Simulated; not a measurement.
## BP (F-43m):V_B, thermodynamic levels from a 54-atom cell

Aim: at which Fermi levels does V_B in BP (F-43m) change its charge? The model is a cell of 54 host atoms with 1 B taken out.

Method: place-levels on r2SCAN runs: charge-transition levels and formation energies with image-charge correction and potential alignment at the atomic sites; PAW set soft_1.

## (1) Set-up

The cell holds 53 atoms: 26 B and 27 P. Cell: a = 9.912 Å, b = 9.912 Å, c = 9.912 Å, α = 60.0°, β = 60.0°, γ = 60.0°. It derives from BP (space group F-43m). Nearest the centre at fractional (0.667, 0.333, 0.667): P40 at 2.02 Å, P22 at 2.02 Å, P24 at 2.02 Å, P28 at 2.02 Å, B25 at 3.30 Å, B9 at 3.30 Å, B29 at 3.30 Å, B5 at 3.30 Å.

Structure file:

```xyz
53
Lattice="0.0000 7.0087 7.0087 7.0087 0.0000 7.0087 7.0087 7.0087 0.0000" Properties=species:S:1:pos:R:3 pbc="T T T"
B     0.0000    0.0000    0.0000
P     3.5043    3.5043    3.5043
B     2.3362    2.3362    0.0000
P     5.8406    5.8406    3.5043
B     4.6725    4.6725    0.0000
P     8.1768    8.1768    3.5043
B     2.3362    0.0000    2.3362
P     5.8406    3.5043    5.8406
B     4.6725    2.3362    2.3362
P     8.1768    5.8406    5.8406
B     7.0087    4.6725    2.3362
P    10.5130    8.1768    5.8406
B     4.6725    0.0000    4.6725
P     8.1768    3.5043    8.1768
B     7.0087    2.3362    4.6725
P    10.5130    5.8406    8.1768
B     9.3449    4.6725    4.6725
P    12.8493    8.1768    8.1768
B     0.0000    2.3362    2.3362
P     3.5043    5.8406    5.8406
B     2.3362    4.6725    2.3362
P     5.8406    8.1768    5.8406
B     4.6725    7.0087    2.3362
P     8.1768   10.5130    5.8406
B     2.3362    2.3362    4.6725
P     5.8406    5.8406    8.1768
B     4.6725    4.6725    4.6725
P     8.1768    8.1768    8.1768
B     7.0087    7.0087    4.6725
P    10.5130   10.5130    8.1768
B     4.6725    2.3362    7.0087
P     8.1768    5.8406   10.5130
B     7.0087    4.6725    7.0087
P    10.5130    8.1768   10.5130
B     9.3449    7.0087    7.0087
P    12.8493   10.5130   10.5130
B     0.0000    4.6725    4.6725
P     3.5043    8.1768    8.1768
B     2.3362    7.0087    4.6725
P     5.8406   10.5130    8.1768
B     4.6725    9.3449    4.6725
P     8.1768   12.8493    8.1768
B     2.3362    4.6725    7.0087
P     5.8406    8.1768   10.5130
B     4.6725    7.0087    7.0087
P     8.1768   10.5130   10.5130
P    10.5130   12.8493   10.5130
B     4.6725    4.6725    9.3449
P     8.1768    8.1768   12.8493
B     7.0087    7.0087    9.3449
P    10.5130   10.5130   12.8493
B     9.3449    9.3449    9.3449
P    12.8493   12.8493   12.8493
```

The host's dielectric constants go in as inputs: 9.31 for the electrons alone, 9.42 with the ions, computed on the host (DFPT, PBEsol, on the r2SCAN cell), and a cell off the functional's own equilibrium shifts the ionic part.

The relaxed host is scaled by +3.0 % along all axes; the dielectric constants are those of the unstrained host.

The cell's shortest repeat is 9.9 Å.

## (2) The runs of each charge state

Levels follow from differences of total energies between charge states, each relaxed by itself.

Random displacements of about 0.05 Å break the site symmetry at the start, so that the relaxation can reach a distorted minimum if there is one. Forces are taken on a 2×2×2 shifted mesh. The cell holds 3 electrons more than the neutral one, with a uniform background that keeps it neutral on the whole.

The sampling was tested on the host first: at the k-points planned (1x1x1 shifted 0.25 0.25 0.25) its energy lies 0.141 eV an atom from the dense-mesh value, so the final energies take a denser sampling.

One state's input; the others differ in charge, spin, start and seed, and in occupations where the table says so.

Contents of qm3.relax/input.yaml:

```yaml
crystal:
  lattice:
    - [0.0, 2.33623097, 2.33623097]
    - [2.33623097, 0.0, 2.33623097]
    - [2.33623097, 2.33623097, 0.0]
  atoms:
    - { symbol: B, position: [0.0, 0.0, 0.0] }
    - { symbol: P, position: [0.75, 0.75, 0.75] }
  supercell: [3, 3, 3]
  defects: [{ vacancy: 46 }]
total_charge: -3
basis:
  ecutwfc: 500
  xc_grid: 2
hamiltonian:
  xc: r2scan
  pseudopotentials: { kind: paw, paw: { folder: soft_1 } }
kpoints:
  mp_grid: { grid: [2, 2, 2], shift: [0.5, 0.5, 0.5] }
scf:
  occupations: { method: fixed }
  max_iter: 80
output:
  forces: true
  charged_corrections: { epsilon: 9.31, static_epsilon: 9.42 }
relax:
  f_tol: 0.02
  max_steps: 80
  random_displacement: { amplitude: 0.05, seed: 1528 }
checkpoint:
  write: "../qm3.relax.run"
  compress: false
  write_wavefunctions: true
  write_every: 100000
```

Run with:

```
$ dft run input.yaml --threads 4 --pin off --max-ram 7536MiB --backend cpu --events-out ev --progress --plain --runs-dir out
```

The run of this state that the levels use, under r2SCAN:

Contents of qm3.point/input.yaml:

```yaml
crystal:
  checkpoint: "../qm3.relax.run"
  host: checkpoint
total_charge: -3
basis:
  ecutwfc: 500
  xc_grid: 2
hamiltonian:
  xc: r2scan
  pseudopotentials: { kind: paw, paw: { folder: soft_1 } }
kpoints:
  mp_grid: { grid: [2, 2, 2], shift: [0.5, 0.5, 0.5] }
scf:
  occupations: { method: fixed }
  max_iter: 80
output:
  forces: true
  eigenvalues: true
  charged_corrections:
    epsilon: 9.31
    static_epsilon: 9.42
    defect_position: [0.666667, 0.333333, 0.666667]
  eigenstates: { localisation: true }
  populations: true
checkpoint:
  read: "../qm3.relax.run"
  write: "../qm3.point.run"
  compress: false
  write_wavefunctions: false
  write_every: 100000
```

Relaxations under r2SCAN at a 2×2×2 shifted mesh; times on 4 threads of Arm Neoverse V1, shared host:

```
charge  moment (μB)  occupations    outcome  steps  largest displacement against the far atoms (Å)     time
    −3            0        fixed  converged      5                                            0.05  2.3 min
    −2            1        fixed  converged      9                                            0.05   13 min
    −1            0        fixed  converged      7                                            0.08  3.9 min
     0            1        fixed  converged      6                                            0.11  8.6 min
    +1            0        fixed  converged      6                                            0.18  2.7 min
    −3            2        fixed  converged      8                                            0.05   11 min
    −1            2        fixed  converged      5                                            0.07  5.3 min
    +1            2        fixed  converged      5                                            0.16  6.2 min
```

Single points under r2SCAN at a 2×2×2 shifted mesh; times on 4 threads of Arm Neoverse V1, shared host:

```csv
charge,moment (μB),occupations,outcome,time
−3,0,fixed,converged,24 s
−2,1,fixed,converged,55 s
−1,0,fixed,converged,28 s
0,1,fixed,converged,63 s
+1,0,fixed,converged,28 s
−3,2,fixed,converged,64 s
−1,2,fixed,converged,57 s
+1,2,fixed,converged,57 s
```

Distances (Å) from the ideal centre to the nearest atoms after relaxation with r2SCAN:

```
charge  moment (μB)      1.      2.      3.      4.      5.      6.
    −3            0  P 1.99  P 2.00  P 2.01  P 2.01  B 3.29  B 3.29
    −3            2  P 2.03  P 2.04  P 2.04  P 2.05  B 3.28  B 3.29
    −2            1  P 2.02  P 2.04  P 2.04  P 2.05  B 3.28  B 3.28
    −1            0  P 2.05  P 2.07  P 2.07  P 2.08  B 3.26  B 3.27
    −1            2  P 2.08  P 2.08  P 2.08  P 2.10  B 3.30  B 3.30
     0            1  P 2.11  P 2.12  P 2.12  P 2.13  B 3.29  B 3.29
    +1            0  P 2.15  P 2.16  P 2.17  P 2.21  B 3.28  B 3.29
    +1            2  P 2.16  P 2.18  P 2.18  P 2.18  B 3.29  B 3.29
```

## (3) place-levels, r2SCAN

A charged cell interacts with its images and the background, and its potential has another zero than the host's. place-levels removes the first by a point-charge model, screened by the static dielectric constant since the ions have relaxed around the charge, and the second by comparing potentials at atoms far from the defect.

The host is a run of the defect-free crystal in the same cutoffs, grids and k-points, so that basis and sampling errors cancel in part in the differences. The host is run in a cell of 2 atoms on a matching mesh. Its band edges are searched through the zone by a band path, so the gap is smaller than, or equal to, that on the mesh. Chemical potentials are energies per atom of B (alpha-rhombohedral (B12)), run with the same functional and cutoff.

Contents of levels.point.yaml:

```yaml
host:
  run: host.point.run
states: [qm3.point.run, qm2_M1.point.run, qm1.point.run, q0_M1.point.run, qp1.point.run, qm3_M2.point.run, qm1_M2.point.run, qp1_M2.point.run]
geometry_from:
  qm3.point.run: qm3.relax.run
  qm2_M1.point.run: qm2_M1.relax.run
  qm1.point.run: qm1.relax.run
  q0_M1.point.run: q0_M1.relax.run
  qp1.point.run: qp1.relax.run
  qm3_M2.point.run: qm3_M2.relax.run
  qm1_M2.point.run: qm1_M2.relax.run
  qp1_M2.point.run: qp1_M2.relax.run
  host.point.run: host.relax.run
chemical_potentials:
  B:
    energy: -156.554104
    dataset: <sha256 of the dataset>
epsilon: 9.31
static_epsilon: 9.42
vertical:
  - { from: qm3.point.run, to: qm3.point_neutral.run }
  - { from: qm2_M1.point.run, to: qm2_M1.point_neutral.run }
  - { from: qm1.point.run, to: qm1.point_neutral.run }
  - { from: qp1.point.run, to: qp1.point_neutral.run }
  - { from: qm3_M2.point.run, to: qm3_M2.point_neutral.run }
  - { from: qm1_M2.point.run, to: qm1_M2.point_neutral.run }
  - { from: qp1_M2.point.run, to: qp1_M2.point_neutral.run }
```

Run with:

```
$ dft place-levels levels.point.yaml -- --threads 4 --pin off --max-ram 7536MiB
```

Numbers of over 12 decimals in the logs are rounded to 6 here.

What it wrote:

```text
[... repeated set-up lines and file paths are left out, and long positions are rounded to six places ...]
(+1/0) 0.310 eV above the valence edge, 1.216 eV under the conduction edge
(0/-1) 0.728 eV above the valence edge, 0.797 eV under the conduction edge
(-1/-2) 1.566 eV above the valence edge (+1.567 eV without the band-filling correction), in the conduction band; not on the lower envelope
(-2/-3) 1.558 eV above the valence edge (+2.055 eV without the band-filling correction), in the conduction band; not on the lower envelope
(-1/-3) 1.562 eV above the valence edge (+1.811 eV without the band-filling correction), in the conduction band: charges between them are lowest nowhere
formation energy of charge +1: +3.740 eV with the Fermi level at the valence edge
formation energy of charge 0: +4.050 eV with the Fermi level at the valence edge
formation energy of charge -1: +4.778 eV with the Fermi level at the valence edge
formation energy of charge -2: +6.344 eV with the Fermi level at the valence edge
formation energy of charge -3: +7.902 eV with the Fermi level at the valence edge
vertical -3 to 0: no energy, since no alignment is typed
  the change from vertical[0].from (qm3.point.run) to vertical[0].to (qm3.point_neutral.run): by its potential at epsilon 9.31 it stands at 0.623 0.295 0.623, with an rms radius of about 2.4 Å (1.4 1.4 1.4 Å across the planes of the cell's vectors); [...]
vertical -2 to 0: no energy, since no alignment is typed
  the change from vertical[1].from (qm2_M1.point.run) to vertical[1].to (qm2_M1.point_neutral.run): by its potential at epsilon 9.31 it stands at 0.615 0.286 0.615, with an rms radius of about 2.3 Å (1.3 1.4 1.3 Å across the planes of the cell's vectors); [...]
vertical -1 to 0: no energy, since no alignment is typed
[...]
of states[5] (qm3_M2.point.run): it parts from the run at its places by a charge that spreads by about 1.8 Å along one vector (1.4 Å or more is wide), by its potential at epsilon 9.31, taken for that of held ions (one typed too small widens it), where the [...]
  of vertical[0].from (qm3.point.run): it parts from the run at its places by a charge that spreads by about 1.4 Å along one vector (1.4 Å or more is wide), by its potential at epsilon 9.31, taken for that of held ions (one typed too small widens it), where [...]
  of vertical[0].to (qm3.point_neutral.run): band_overlap_at_count; stability_check_not_made
  of vertical[1].from (qm2_M1.point.run): band_overlap_at_count; stability_check_not_made; of the run under geometry_from: band_overlap_at_count; [...]
  of vertical[1].to (qm2_M1.point_neutral.run): band_overlap_at_count; stability_check_not_made
  of vertical[2].from (qm1.point.run): band_overlap_at_count; of the run under geometry_from: band_overlap_at_count
  of vertical[2].to (qm1.point_neutral.run): band_overlap_at_count; stability_check_not_made
  of vertical[3].to (qp1.point_neutral.run): band_overlap_at_count; stability_check_not_made
  of vertical[4].from (qm3_M2.point.run): its moments are held at its close (magnetization.spin_locking), by a field of 0.437 eV a Bohr magneton, and its energy and levels are of the state that this holds: a run that lets them go can end lower; [...]
  of vertical[4].to (qm3_M2.point_neutral.run): band_overlap_at_count; stability_check_not_made
  of vertical[5].from (qm1_M2.point.run): stability_check_not_made; [...]
  of vertical[5].to (qm1_M2.point_neutral.run): band_overlap_at_count; stability_check_not_made
  of vertical[6].from (qp1_M2.point.run): its moments are held at its close (magnetization.spin_locking), by a field of 0.137 eV a Bohr magneton, and its energy and levels are of the state that this holds: a run that lets them go can end lower; [...]
  of vertical[6].to (qp1_M2.point_neutral.run): it set out from the moments of a save, which an earlier run chose (saved_moments_taken); band_overlap_at_count; stability_check_not_made
```

Wall time 0.89 s (4 threads of Arm Neoverse V1, shared host).

Levels between the charges placed, in eV above the valence top:

|  | gap (eV) | (+1/0) | (0/−1) | (−1/−2) | (−2/−3) |
| --- | --- | --- | --- | --- | --- |
| r2SCAN | 1.53 | 0.31 | 0.73 | 1.57 | 1.56 |

Corrections by state:

| charge | moment (μB) | image terms and alignment (eV) | band filling (eV) | ε used | over the lowest of its charge, as the program ranks them, band filling apart (eV) |
| --- | --- | --- | --- | --- | --- |
| +1 | 0.0 | -0.074 | - | 9.42 | 0.000 |
| 0 | 1.0 | 0.000 | - | - | 0.000 |
| −1 | 2.0 | 0.428 | - | 9.42 | 0.000 |
| −2 | 1.0 | 1.261 | -0.001 | 9.42 | 0.000 |
| −3 | 0.0 | 2.496 | -0.498 | 9.42 | 0.000 |
| +1 | 2.0 | -0.062 | - | 9.42 | 0.460 |
| −1 | 0.0 | 0.438 | - | 9.42 | 0.251 |
| −3 | 2.0 | 2.364 | - | 9.42 | 0.717 |

The charged structures listed were also run neutral, and place-levels reads from each pair, by the potential or the spins, how wide the charge is by which they differ; that can be the carrier of either run.

| charge | rms radius (Å) | spread where it is widest against the cell (Å) | wide from (Å) | reading |
| --- | --- | --- | --- | --- |
| +1 | 2.3 | 1.37 | 1.40 | narrow |
| −1 | 2.7 | 1.66 | 1.40 | wide |
| −2 | 2.3 | 1.35 | 1.40 | narrow |
| −3 | 2.4 | 1.43 | 1.40 | wide |

The neutral runs of these pairs need not share the spin of the lowest neutral state, and very wide values only mean spread over the cell.

From the program's caveats on the states, each cut to its opening words:

- charge +1: its alignment with the host at atomic sites is doubtful: the mean over the far sites moves by -0.1926 eV from their farther parts to their nearer, more than [...]
- charge 0 (1 μB): its alignment with the host at atomic sites is doubtful: the mean over the far sites moves by -0.0530 eV from their farther parts to their nearer, more than [...]
- charge 0 (1 μB), −2 (1 μB), +1 (2 μB), −1, −3 (2 μB): filled levels lie above empty ones at the fixed electron count
- charge 0 (1 μB), −1 (2 μB), −2 (1 μB), +1 (2 μB), −3 (2 μB): flagged: stability check not made
- charge −1 (2 μB): it parts from the run at its places by a charge that spreads by about 1.7 Å along one vector (1.4 Å or more is wide), by its potential at epsilon 9.31, taken [...]
- charge −1 (2 μB): its alignment with the host at atomic sites is doubtful: the mean over the far sites moves by +0.0729 eV from their farther parts to their nearer, more than [...]
- charge −2 (1 μB): it parts from the run that its charge is read beside by 2 carriers, of which the mean alone is read, by its potential at epsilon 9.31, taken for that of held [...]
- charge −2 (1 μB): a band-filling correction moves a carrier to the host's band edge, which changes its energy by -0.001 eV
- charge −2 (1 μB): its alignment with the host at atomic sites is doubtful: the mean over the far sites moves by +0.1817 eV from their farther parts to their nearer, more than [...]
- charge −3: it parts from the run at its places by a charge that spreads by about 1.4 Å along one vector (1.4 Å or more is wide), by its potential at epsilon 9.31, taken [...]
- charge −3: a band-filling correction moves a carrier to the host's band edge, which changes its energy by -0.498 eV
- charge −3: its alignment with the host at atomic sites is doubtful: the mean over the far sites moves by +0.2814 eV from their farther parts to their nearer, more than [...]
- charge +1 (2 μB): its alignment with the host at atomic sites is doubtful: the mean over the far sites moves by -0.1600 eV from their farther parts to their nearer, more than [...]
- charge +1 (2 μB): its moments are held at its close (magnetization.spin_locking), by a field of 0.137 eV a Bohr magneton, and its energy and levels are of the state that this [...]

The host's formation energy from the elements is -0.438 eV per atom at this strain; it sets how far the chemical potentials can move.

Limit set by the element alone; other compounds of these elements are not counted. Chemical potentials from the elements' reference states: B 0.00 eV, P -0.88 eV. Formation energies (B-rich), with the Fermi level at the valence top and at the conduction bottom (gap 1.53 eV):

| charge | at valence top (eV) | at conduction bottom (eV) | correction included (eV) |
| --- | --- | --- | --- |
| +1 | 3.74 | 5.27 | -0.07 |
| 0 | 4.05 | 4.05 | 0.00 |
| −1 | 4.78 | 3.25 | 0.43 |
| −2 | 6.34 | 3.29 | 1.26 |
| −3 | 7.90 | 3.33 | 2.00 |

Fermi level (eV), lowest formation energy (eV) and a bar from the least value:
```
     0.00       3.74 ##################
     0.14       3.88 ########################
     0.28       4.02 #############################
     0.42       4.05 ##############################
     0.55       4.05 ##############################
     0.69       4.05 ##############################
     0.83       3.95 ##########################
     0.97       3.81 #####################
     1.11       3.67 ################
     1.25       3.53 ##########
     1.39       3.39 #####
     1.53       3.25
```

Limit set by the element alone; other compounds of these elements are not counted. Chemical potentials from the elements' reference states: P 0.00 eV, B -0.88 eV. Formation energy by charge state (P-rich; gap 1.53 eV):

```
charge  at valence top (eV)  at conduction bottom (eV)  correction included (eV)
    +1                 2.86                       4.39                     -0.07
     0                 3.17                       3.17                      0.00
    −1                 3.90                       2.38                      0.43
    −2                 5.47                       2.42                      1.26
    −3                 7.03                       2.45                      2.00
```

| Fermi level (eV) | lowest formation energy (eV) |
| --- | --- |
| 0.00 | 2.86 |
| 0.14 | 3.00 |
| 0.28 | 3.14 |
| 0.42 | 3.17 |
| 0.55 | 3.17 |
| 0.69 | 3.17 |
| 0.83 | 3.07 |
| 0.97 | 2.93 |
| 1.11 | 2.79 |
| 1.25 | 2.65 |
| 1.39 | 2.52 |
| 1.53 | 2.38 |

## (4) What came out

```json
{
 "gap of the host": "1.53 eV (r2SCAN)",
 "level (plus 1/0)": "0.31 eV above the valence top",
 "level (0/minus 1)": "0.73 eV above the valence top",
 "level (minus 1/minus 2)": "1.57 eV above the valence top, past the conduction bottom, not a change between lowest states (1.57 eV above the valence top without the band-filling term)",
 "level (minus 2/minus 3)": "1.56 eV above the valence top, past the conduction bottom, not a change between lowest states (2.05 eV above the valence top without the band-filling term)",
 "lowest of the charges placed, just above the valence top (0.02 eV)": "+1",
 "lowest of the charges placed, just below the conduction bottom (0.02 eV)": "−1",
 "lowest formation energy at mid-gap of the charges run, B-rich": "4.02 eV",
 "lowest formation energy at mid-gap of the charges run, P-rich": "3.14 eV"
}
```

In words: Of the charges placed (−3, −2, −1, 0 and +1), the lowest changes at 0.31 eV (+1/0) and 0.73 eV (0/−1) above the valence top, in a gap of 1.53 eV. Charges above +1 were not placed, so these runs say nothing of levels that involve them. States placed: +1 at 0 μB and 2 μB; 0 at 1 μB; −1 at 2 μB and 0 μB; −2 at 1 μB; −3 at 0 μB and 2 μB. Other spin states or structures, where not listed, weren't placed. The program finds carriers beyond a band edge of the host and adds a band-filling term at charge −3 (-0.50 eV); steps to such a charge show no bound level, and a defect level inside a band would be read the same way. Corrections reach 2.5 eV, so the cell is small for these charges and their levels are rough. The program doubts the alignment of potentials for at least one state, a sign that the cell is small. What this leaves open: r2SCAN makes the gap too small and tends to spread out bound carriers.

[Logs are printed without paths, hosts, clocks, repeated set-up lines and the standing remarks that a program may print on its own settings, such as how far it seeks lower states.]

[Hosts, paths, dates, database ids (printed as entryN), source tags and the programs' standing remarks are cut or masked in the printed files.]

[Where a table of states has a column of steps, it counts the stored structures, which are thinned; the runs took as many ionic steps or more.]

[A defect's name tells the site on which it was built; relaxed atoms can leave that site.]

[For some hosts the program warned that the k-mesh of the response run may be too coarse for force constants and the static dielectric constant; such warnings are not shown here.]
